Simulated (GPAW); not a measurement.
## SnO: G0W0 with GPAW, start to end

Wanted: ground state, empty states, screening and self-energy for SnO.

Main program and level: GPAW 26.7.0; LDA and many-body steps on it, plane waves.

### 1. Starting point

The cell holds 4 atoms: 2 Sn and 2 O. Cell: a = 3.799 Å, b = 3.799 Å, c = 13.300 Å, α = 90.0°, β = 90.0°, γ = 90.0°. It derives from SnO. Vacuum lies along c.

As a file:

```
Sn O
1.0
     3.79860    0.00000    0.00000
     0.00000    3.79860    0.00000
     0.00000    0.00000   13.30000
Sn O
2 2
Direct
  0.50000 0.00000 0.58622
  0.00000 0.50000 0.41378
  0.00000 0.00000 0.50000
  0.50000 0.50000 0.50000
```

### 2. Ground state

This step: GPAW 26.7.0; DFT, LDA, plane waves, PAW.

The ground-state density comes first.

run.py

```python
import json
import numpy as np
from gpaw.mpi import world
from ase import Atoms
from gpaw import GPAW, PW, FermiDirac

atoms = Atoms(['Sn', 'Sn', 'O', 'O'],
    cell=[[3.7986000000, 0.0000000000, 0.0000000000],
      [0.0000000000, 3.7986000000, 0.0000000000],
      [0.0000000000, 0.0000000000, 13.3000000000]],
    scaled_positions=[[0.5000000000, 0.0000000000, 0.5862244752],
      [0.0000000000, 0.5000000000, 0.4137755248],
      [0.0000000000, 0.0000000000, 0.5000000000],
      [0.5000000000, 0.5000000000, 0.5000000000]],
    pbc=(True, True, False))
calc = GPAW(mode=PW(600),
    xc='LDA',
    kpts={'size': (10, 10, 1), 'gamma': True},
    occupations=FermiDirac(0.001),
    nbands=-8,
    convergence={'density': 1e-6, 'bands': -3},
    maxiter=100,
    txt='gs.txt')
atoms.calc = calc
res = {'energy': atoms.get_potential_energy(), 'forces': atoms.get_forces(), 'stress': atoms.get_stress()}
kpts = calc.get_ibz_k_points()
res['kpts'] = kpts
res['eigenvalues'] = [calc.get_eigenvalues(kpt=k) for k in range(len(kpts))]
res['n_electrons'] = calc.get_number_of_electrons()
calc.write('gs.gpw')

if world.rank == 0:
    with open('result.json', 'w') as f:
        json.dump(res, f, default=lambda x: x.tolist())
```

Command:

```bash
mpirun -n 4 gpaw python run.py
```

Log:

```text
__  _  _
 | _ |_)|_||  |
 |__||  | ||/\| - 26.7.0

Input parameters:
  mode=PW(ecut=600.0),
  convergence={'density': 1e-06, 'bands': -3},
  kpts=MonkhorstPack(size=(10, 10, 1), gamma=True),
  maxiter=100,
  nbands=-8,
  occupations=Occupations(name='fermi-dirac', width=0.001, fixmagmom=False),
  xc=XC(name='LDA')
  [... matrices ...]
Diagonalizing LCAO Hamiltonian
Converting LCAO to pw mode
   .--------.
  /|        |
 * |        |
 | |        |
 | |        |
 | |        |
 | |        |
 | |        |
 | |        |
 | | Sn     |
 OSn        |
 | |        |
 | |        |
 | |        |
 | |        |
 | |        |
 | .--------.
 |/        /
 *--------*

Atoms  # Å, Bohr magnetons
|   | symbol |        x |        y |        z |    initial magnetic moments |
| 0 |     Sn | 1.899300 | 0.000000 | 7.796786 | ( 0.0000,  0.0000,  0.0000) |
| 1 |     Sn | 0.000000 | 1.899300 | 5.503214 | ( 0.0000,  0.0000,  0.0000) |
| 2 |      O | 0.000000 | 0.000000 | 6.650000 | ( 0.0000,  0.0000,  0.0000) |
| 3 |      O | 1.899300 | 1.899300 | 6.650000 | ( 0.0000,  0.0000,  0.0000) |

Unit cell  # Å
| periodic |        x |        y |         z |   lengths |    angles |
|      yes | 3.798600 | 0.000000 |  0.000000 |  3.798600 | 90.000000 |
|      yes | 0.000000 | 3.798600 |  0.000000 |  3.798600 | 90.000000 |
|       no | 0.000000 | 0.000000 | 13.300000 | 13.300000 | 90.000000 |

Number of symmetries: 8
Symmetry operations  # r_c * U_cc + t_c -> r_c
|   | kind |            matrix            |
| 0 |  E   |  1, 0, 0,  0, 1, 0,  0, 0, 1 |
| 1 |  σ   |  1, 0, 0,  0,-1, 0,  0, 0, 1 |
| 2 |  C2  |  0, 1, 0,  1, 0, 0,  0, 0,-1 |
| 3 |  S4  |  0, 1, 0, -1, 0, 0,  0, 0,-1 |
| 4 |  S4  |  0,-1, 0,  1, 0, 0,  0, 0,-1 |
| 5 |  C2  |  0,-1, 0, -1, 0, 0,  0, 0,-1 |
| 6 |  σ   | -1, 0, 0,  0, 1, 0,  0, 0, 1 |
| 7 |  C2  | -1, 0, 0,  0,-1, 0,  0, 0, 1 |

BZ-sampling:
  Number of BZ points: 100
  Number of IBZ points: 21

  Monkhorst-Pack size: [10, 10, 1]
  Monkhorst-Pack shift: [0.05, 0.05, 0.0]

K-points  # in reciprocal-cell coordinates
|     |                                coordinates |     weight |
|   0 | (  0.00000000,   0.00000000,   0.00000000) | 0.01000000 |
|   1 | (  0.10000000,   0.00000000,   0.00000000) | 0.04000000 |
|   2 | (  0.10000000,   0.10000000,   0.00000000) | 0.04000000 |
|   3 | (  0.20000000,   0.00000000,   0.00000000) | 0.04000000 |
|   4 | (  0.20000000,   0.10000000,   0.00000000) | 0.08000000 |
|   5 | (  0.20000000,   0.20000000,   0.00000000) | 0.04000000 |
|   6 | (  0.30000000,   0.00000000,   0.00000000) | 0.04000000 |
|   7 | (  0.30000000,   0.10000000,   0.00000000) | 0.08000000 |
|   8 | (  0.30000000,   0.20000000,   0.00000000) | 0.08000000 |
|   9 | (  0.30000000,   0.30000000,   0.00000000) | 0.04000000 |
| ... |                                            |            |
|  20 | (  0.50000000,   0.50000000,   0.00000000) | 0.01000000 |

Plane wave coefficients: 6443
Cutoff: 600.0 eV

Spin-components: 1 (collinear spins)
Bands:           28
Projectors:      22
Spin-degeneracy: 2
Datatype:        complex128

  Storage: CPU
  Wave functions: 60_258_240 bytes (15_064_560 per core)
  Projectors: 51_649_920 bytes (12_912_480 per core)
  [... matrices ...]
Parallelization:
  kpt:    4
  domain: 1
  band:   1

Density:
  Valence electrons: 40.0
  Components: 1
  Grid points: [24 24 80]
  Charge: 0.0  # |e|

Potential:
  Grid points: [24 24 80]

species:
  Sn:
    name:    Tin
    Z:       50.0
    valence: 14
    core:    36
    charge:  0.0  # [|e|]
    compensation charges:
      type: gauss
      rc: 0.38  # [Å]
      lmax: 2
    cutoffs:
      filter: 2.23  # [Å]
      core: 2.35  # [Å]
    projectors
    | kind |    occ | energy [eV] | rcut [Å] |
    |   5s |  2.000 |     -10.799 |    1.201 |
    |   5p |  2.000 |      -3.869 |    1.270 |
    |   4d | 10.000 |     -25.910 |    1.185 |
    |    s |        |      16.413 |    1.201 |
    |    p |        |      23.342 |    1.270 |
    |    d |        |       1.302 |    1.185 |

    Using partial waves for Sn as LCAO basis

  O:
    name:    Oxygen
    Z:       8.0
    valence: 6
    core:    2
    charge:  0.0  # [|e|]
    compensation charges:
      type: gauss
      rc: 0.21  # [Å]
      lmax: 2
    cutoffs:
      filter: 1.17  # [Å]
      core: 0.83  # [Å]
    projectors
    | kind |    occ | energy [eV] | rcut [Å] |
    |   2s |  2.000 |     -23.752 |    0.688 |
    |   2p |  4.000 |      -9.195 |    0.598 |
    |    s |        |       3.459 |    0.688 |
    |    p |        |      18.016 |    0.598 |
    |    d |        |       0.000 |    0.619 |

    Using partial waves for O as LCAO basis

Reference energy: -339786.989759  # eV

eigensolver:
  PPCG
  Converge bands: -3
  niter=2

density mixing:
  MSR1-Mixer
  Pratt-step length: 0.05
  Maximum mixing coefficient: 0.75
  Old densities: 10
  SVD Regularization: 0.005
  Good broyden scale: 1.0
  Trust region scale: 1.0
  Backstep threshold: 4.0
  History deletion threshold: 6.0
  Fourier metric: weight=20.0, sigma=0.015

occupation numbers:
  Fermi-Dirac:
    width: 0.0010  # eV

poisson solver:
  ecut: 4800.0  # eV

xc functional:
  name: None

Initialization done in: 1.301 s

convergence criteria:
- Maximum integral of absolute [dens]ity change: 1e-06 electrons / valence electron
- Maximum [total energy] change in last 3 cyles: 0.0005 eV / valence electron
- Maximum integral of absolute [eigenst]ate change: 4e-08 eV^2 / valence electron
maximum number of iterations: 100

SCF iterations
|iter     |     time |      energy | eigst |  dens |
|iter:   1|  |  -29.520930 | +0.57 |       |
|iter:   2|  |  -28.449568 | -0.50 | -1.00 |
|iter:   3|  |  -26.181442 | -0.48 | -1.06 |
|iter:   4|  |  -26.122017 | -1.85 | -1.53 |
|iter:   5|  |  -26.101349 | -2.65 | -1.79 |
|iter:   6|  |  -26.100908 | -3.66 | -2.50 |
|iter:   7|  |  -26.100931c| -4.69 | -3.18 |
|iter:   8|  |  -26.100931c| -5.43 | -3.81 |
|iter:   9|  |  -26.100929c| -6.10 | -4.20 |
|iter:  10|  |  -26.100929c| -7.26 | -4.75 |
|iter:  11|  |  -26.100929c| -7.81c| -5.29 |
|iter:  12|  |  -26.100929c| -8.19c| -5.90 |
|iter:  13|  |  -26.100929c| -8.61c| -6.51c|

Converged in 13 steps
SCF loop duration: 21.057 s (1.620 s/step)
Energy contributions relative to reference atoms: (reference = -339786.989759)
  [... matrices ...]
Energy contributions:
  Kinetic:          29.590995
  Coulomb:         -29.135406
  Zero:              0.014008
  External:          0.000000
  Xc:              -26.570526
  Entropy:          -0.000000
  Spinorbit:         0.000000
  ----------------------------
  Free energy:     -26.100929
  Extrapolated:    -26.100929

dipole moment: (-23.536128, -23.536128, 0.000019)  # |e|*Ang

Fermi level: -0.820
Eigenvalues  # (at kpt = [0.000, 0.000, 0.000])
| band index |      eig [eV] | occ [0-2] |
|          0 |       -22.222 |     2.000 |
|        ... |               |           |
|         12 |        -8.813 |     2.000 |
|         13 |        -6.734 |     2.000 |
|         14 |        -6.734 |     2.000 |
|         15 |        -5.323 |     2.000 |
|         16 |        -3.941 |     2.000 |
|         17 |        -3.645 |     2.000 |
|         18 |        -3.645 |     2.000 |
|         19 |        -1.680 |     2.000 |
|         20 |         1.141 |     0.000 |
[...]
|         26 |         5.941 |     0.000 |
|         27 |         5.941 |     0.000 |

Gap: 2.773 eV
Transition (v -> c):
  (s=0, k=5, n=19, [0.20, 0.20, 0.00]) -> (s=0, k=0, n=20, [0.00, 0.00, 0.00])
Direct/indirect transitions are different
Direct gap: 2.821 eV
Transition at: (s=0, k=0, n=19, [0.00, 0.00, 0.00])
vacuum-level: 4.038  # V

Forces  # eV/Ang
|       x |       y |        z |
| 0.00000 | 0.00000 | -0.06056 |  # Sn   0
| 0.00000 | 0.00000 |  0.06056 |  # Sn   1
| 0.00000 | 0.00000 |  0.00000 |  # O    2
| 0.00000 | 0.00000 |  0.00000 |  # O    3

Force computation time: 0.178  # s

Stress tensor  # eV/Ang^3
|        x |        y |        z |
| 0.014412 | 0.000000 | 0.000000 |
| 0.000000 | 0.014412 | 0.000000 |
| 0.000000 | 0.000000 | 0.006969 |

Stress computation time: 1.335  # s

# Writing to gs.gpw (mode='')
  [... matrices ...]
```

Wall time 26 s (4 MPI ranks of Arm Neoverse V1, shared host); peak memory 0.92 GiB.

This step gave:

| Property | Result |
| --- | --- |
| total energy | -26.10 eV |
| gap | 2.773 eV |
| k of the valence top | 0.2, 0.2, 0 |
| k of the conduction bottom | 0, 0, 0 |
| least direct gap | 2.821 eV |

The gap is indirect, with the least direct gap 0.05 eV higher.

### 3. Bands along the symmetry lines

The cheap functional maps the bands first; the places of the edges decide which points the dearer methods must see.

run.py

```python
import json
import numpy as np
from gpaw.mpi import world
from gpaw import GPAW

path = [[0.000000, 0.000000, 0.000000],
    [0.062500, 0.000000, 0.000000],
    [0.125000, 0.000000, 0.000000],
    [0.187500, 0.000000, 0.000000],
    [0.250000, 0.000000, 0.000000],
    [0.312500, 0.000000, 0.000000],
    [0.375000, 0.000000, 0.000000],
    [0.437500, 0.000000, 0.000000],
    [0.500000, 0.000000, 0.000000],
    [0.500000, 0.062500, 0.000000],
    [0.500000, 0.125000, 0.000000],
    [0.500000, 0.187500, 0.000000],
    [0.500000, 0.250000, 0.000000],
    [0.500000, 0.312500, 0.000000],
    [0.500000, 0.375000, 0.000000],
    [0.500000, 0.437500, 0.000000],
    [0.500000, 0.500000, 0.000000],
    [0.437500, 0.500000, 0.000000],
    [0.375000, 0.500000, 0.000000],
    [0.312500, 0.500000, 0.000000],
    [0.250000, 0.500000, 0.000000],
    [0.187500, 0.500000, 0.000000],
    [0.125000, 0.500000, 0.000000],
    [0.062500, 0.500000, 0.000000],
    [0.000000, 0.500000, 0.000000],
    [0.000000, 0.437500, 0.000000],
    [0.000000, 0.375000, 0.000000],
    [0.000000, 0.312500, 0.000000],
    [0.000000, 0.250000, 0.000000],
    [0.000000, 0.187500, 0.000000],
    [0.000000, 0.125000, 0.000000],
    [0.000000, 0.062500, 0.000000],
    [0.000000, 0.000000, 0.000000]]
calc = GPAW('gs.gpw').fixed_density(kpts=path,
    symmetry='off',
    nbands=30,
    convergence={'bands': 26},
    txt='bands.txt')
res = {}
kpts = calc.get_ibz_k_points()
res['kpts'] = kpts
res['eigenvalues'] = [calc.get_eigenvalues(kpt=k) for k in range(len(kpts))]
res['n_electrons'] = calc.get_number_of_electrons()

if world.rank == 0:
    with open('result.json', 'w') as f:
        json.dump(res, f, default=lambda x: x.tolist())
```

Command:

```bash
mpirun -n 4 gpaw python run.py
```

Log:

```text
Diagonalizing LCAO Hamiltonian
Converting LCAO to pw mode
convergence criteria:
- Maximum integral of absolute [eigenst]ate change: 4e-08 eV^2 / valence electron
maximum number of iterations: 100

SCF iterations
|iter     |     time |      energy | eigst |  dens |
|iter:   1|  |             | +0.90 |       |
|iter:   2|  |             | +0.04 |       |
|iter:   3|  |             | -0.94 |       |
[...]
|iter:   9|  |             | -6.38 |       |
|iter:  10|  |             | -7.17 |       |
|iter:  11|  |             | -7.87c|       |
SCF steps: 11
  __  _  _
 | _ |_)|_||  |
 |__||  | ||/\| - 26.7.0

Input parameters:
  mode=PW(ecut=600.0),
  convergence={'bands': 26},
  gpts=array([24, 24, 80]),
  kpts=KPoints(kpts=array([[0.    , 0.    , 0.    ],
         [0.0625, 0.    , 0.    ],
         [0.125 , 0.    , 0.    ],
         [0.1875, 0.    , 0.    ],
         [0.25  , 0.    , 0.    ],
         [0.3125, 0.    , 0.    ],
         [0.375 , 0.    , 0.    ],
[...]
[0.5   , 0.0625, 0.    ],
[...]
[0.5   , 0.1875, 0.    ],
[...]
[0.5   , 0.3125, 0.    ],
[...]
[0.1875, 0.5   , 0.    ],
[...]
[0.0625, 0.5   , 0.    ],
[...]
[0.    , 0.25  , 0.    ],
         [0.    , 0.1875, 0.    ],
         [0.    , 0.125 , 0.    ],
         [0.    , 0.0625, 0.    ],
         [0.    , 0.    , 0.    ]])),
  maxiter=100,
  nbands=30,
  occupations=Occupations(name='fermi-dirac', width=0.001, fixmagmom=False),
  parallel={},
  symmetry=Symmetry(point_group=False, time_reversal=False),
  xc=XC(name='LDA')
  [... matrices ...]
timing:  # [seconds]
  Total: 0.024  # ━━━━━━━━━━━━━━━━━━━━━━━━━━━━━━━━━━━━━━━━━━━━━━━━━━━━━━━━━━━
```

Run time: 30 s. Hardware: 4 MPI ranks; peak memory 1.1 GiB; 2 min of CPU time.

Numbers from this step:

| Quantity | Value |
| --- | --- |
| gap | 2.779 eV |
| k of the valence top | 0, 0.25, 0 |
| k of the conduction bottom | 0, 0, 0 |
| least direct gap | 2.821 eV |

The gap is 2.779 eV, +0.006 eV from the run before at this level.

Electronic bands along the path, in eV, zero at the top of the highest filled band:

```csv
point,band 17,band 18,band 19,band 20,band 21,band 22,band 23,band 24
Γ,-2.30,-2.01,-2.01,-0.04,2.78,3.02,5.47,5.55
halfway,-2.82,-2.54,-1.64,0.00,3.87,3.92,4.25,5.23
X,-3.69,-3.69,-0.54,-0.54,3.16,3.16,5.75,5.75
halfway,-2.20,-2.20,-0.57,-0.57,3.21,3.21,5.65,5.65
S,-1.32,-1.32,-0.66,-0.66,3.12,3.12,5.29,5.29
halfway,-2.20,-2.20,-0.57,-0.57,3.21,3.21,5.65,5.65
Y,-3.69,-3.69,-0.54,-0.54,3.16,3.16,5.75,5.75
halfway,-2.82,-2.54,-1.64,0.00,3.87,3.92,4.25,5.23
Γ,-2.30,-2.01,-2.01,-0.04,2.78,3.02,5.47,5.55
```

### 4. Empty states on the mesh, 10×10×1 mesh, 321 bands

The sums over transitions need many empty states on a uniform mesh; this step solves for them.

run.py

```python
import json
import numpy as np
from gpaw.mpi import world
from gpaw import GPAW

calc = GPAW('gs.gpw').fixed_density(kpts={'size': (10, 10, 1), 'gamma': True},
    nbands=374,
    convergence={'bands': 321},
    update_fermi_level=True,
    txt='nscf.txt')
calc.write('full.gpw', mode='all')
res = {}
kpts = calc.get_ibz_k_points()
res['kpts'] = kpts
res['eigenvalues'] = [calc.get_eigenvalues(kpt=k) for k in range(len(kpts))]
res['n_electrons'] = calc.get_number_of_electrons()

if world.rank == 0:
    with open('result.json', 'w') as f:
        json.dump(res, f, default=lambda x: x.tolist())
```

Command:

```bash
mpirun -n 4 gpaw python run.py
```

Log:

```text
Diagonalizing LCAO Hamiltonian
Converting LCAO to pw mode
convergence criteria:
- Maximum integral of absolute [eigenst]ate change: 4e-08 eV^2 / valence electron
maximum number of iterations: 100

SCF iterations
|iter     |     time |      energy | eigst |  dens |
|iter:   1|  |             | +4.55 |       |
|iter:   2|  |             | +3.35 |       |
|iter:   3|  |             | +2.23 |       |
[...]
|iter:  15|  |             | -6.93 |       |
|iter:  16|  |             | -7.29 |       |
|iter:  17|  |             | -7.62c|       |
SCF steps: 17
  __  _  _
 | _ |_)|_||  |
 |__||  | ||/\| - 26.7.0

Input parameters:
  mode=PW(ecut=600.0),
  convergence={'bands': 321},
  gpts=array([24, 24, 80]),
  kpts=MonkhorstPack(size=(10, 10, 1), gamma=True),
  maxiter=100,
  nbands=374,
  occupations=Occupations(name='fermi-dirac', width=0.001, fixmagmom=False),
  parallel={},
  xc=XC(name='LDA')
# Writing to full.gpw (mode='all')
  [... matrices ...]

timing:  # [seconds]
  Total: 0.270  # ━━━━━━━━━━━━━━━━━━━━━━━━━━━━━━━━━━━━━━━━━━━━━━━━━━━━━━━━━━━
```

Run time: 12 min. Hardware: 4 MPI ranks; peak memory 2.2 GiB; 48 min of CPU time.

This step gave:

| Item | Value |
| --- | --- |
| gap | 2.773 eV |
| k of the valence top | 0.2, 0.2, 0 |
| k of the conduction bottom | 0, 0, 0 |
| least direct gap | 2.821 eV |
| k points computed | 21 |
| lowest point of the top converged band, above the valence top | 77.0495 eV |

On this mesh the gap is 2.773 eV.

(Part 1 of 2 ends here.)

[Paths, hosts, dates, memory and timing lines, banners, echoed tables and standing remarks are left out of the program output.]

[Logs are printed without paths, hosts, clocks, repeated set-up lines and the standing remarks that a program may print on its own settings, such as how far it seeks lower states.]

[Runs of the session that timed out or met a known fault of the program may be left out.]

[Hosts, paths, dates, database ids (printed as entryN), source tags and the programs' standing remarks are cut or masked in the printed files.]
